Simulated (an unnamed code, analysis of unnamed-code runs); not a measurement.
# Calculated records

## Al2O3 (R-3c):Ti_Al (−1), core-level shifts

The cell holds 80 atoms: 31 Al, 1 Ti and 48 O. Cell: a = 10.361 Å, b = 10.361 Å, c = 10.361 Å, α = 55.3°, β = 55.3°, γ = 55.3°. It derives from Al2O3 (space group R-3c). Nearest the centre at fractional (0.426, 0.426, 0.426): Ti2 at 0.07 Å, O26 at 2.07 Å, O20 at 2.07 Å, O49 at 2.07 Å, O25 at 2.10 Å, O47 at 2.10 Å, O18 at 2.10 Å, Al1 at 2.66 Å.

- method: plane-wave PAW DFT, PBE; single point of a charged defect supercell with a full core hole on one atom; PAW set soft_1 (and 1 further level or step)
- program: the unnamed code and analysis of the unnamed code runs 0.2.0
- settings of one run: cutoff 420 eV, 1×1×1 k-mesh, smearing width 0.01 eV, host energy dense -556.966 eV/atom, host miss at planned k 0.00564008 eV/atom, planned k 1x1x1 Gamma-centred, hole atom 28, distance 3.253 Å, PAW set soft 1, cell from the host's, relaxed in a run of its own
- cost: 7 runs, 4.1 min in all on 4 threads of Arm Neoverse V1, shared host (the runs of this entry)
- notes: The run is spin-polarised, with a total moment of 2.00 μB a cell (absolute 2.31). One k-point samples the zone, so gaps and level spacings can miss the band edges. The program’s warnings: stability check not made. Limits: sampling at the zone centre alone can move energies of charged and open-shell states by tenths of an eV or more in cells of this size; PBE makes the gap too small and tends to spread out bound carriers.
- shift of O 1s on O26, 2.1 Å from the centre: -0.71 eV
- shift of Al 2p on Al63, 2.8 Å from the centre: -0.15 eV
- shift of Al 2p on Al1, 2.7 Å from the centre: -0.14 eV
- shift of O 1s on O29, 3.3 Å from the centre: -0.10 eV

The largest shift is -0.71 eV, on O26: a lower binding energy, as for an atom that has gained charge or whose hole is screened by the defect's electrons. Total-energy differences hold the final-state screening. The far atom is only some ångströms off, so it stands for the bulk roughly; holes see their images.

[Hosts, paths, dates, database ids (printed as entryN), source tags and the programs' standing remarks are cut or masked in the printed files.]
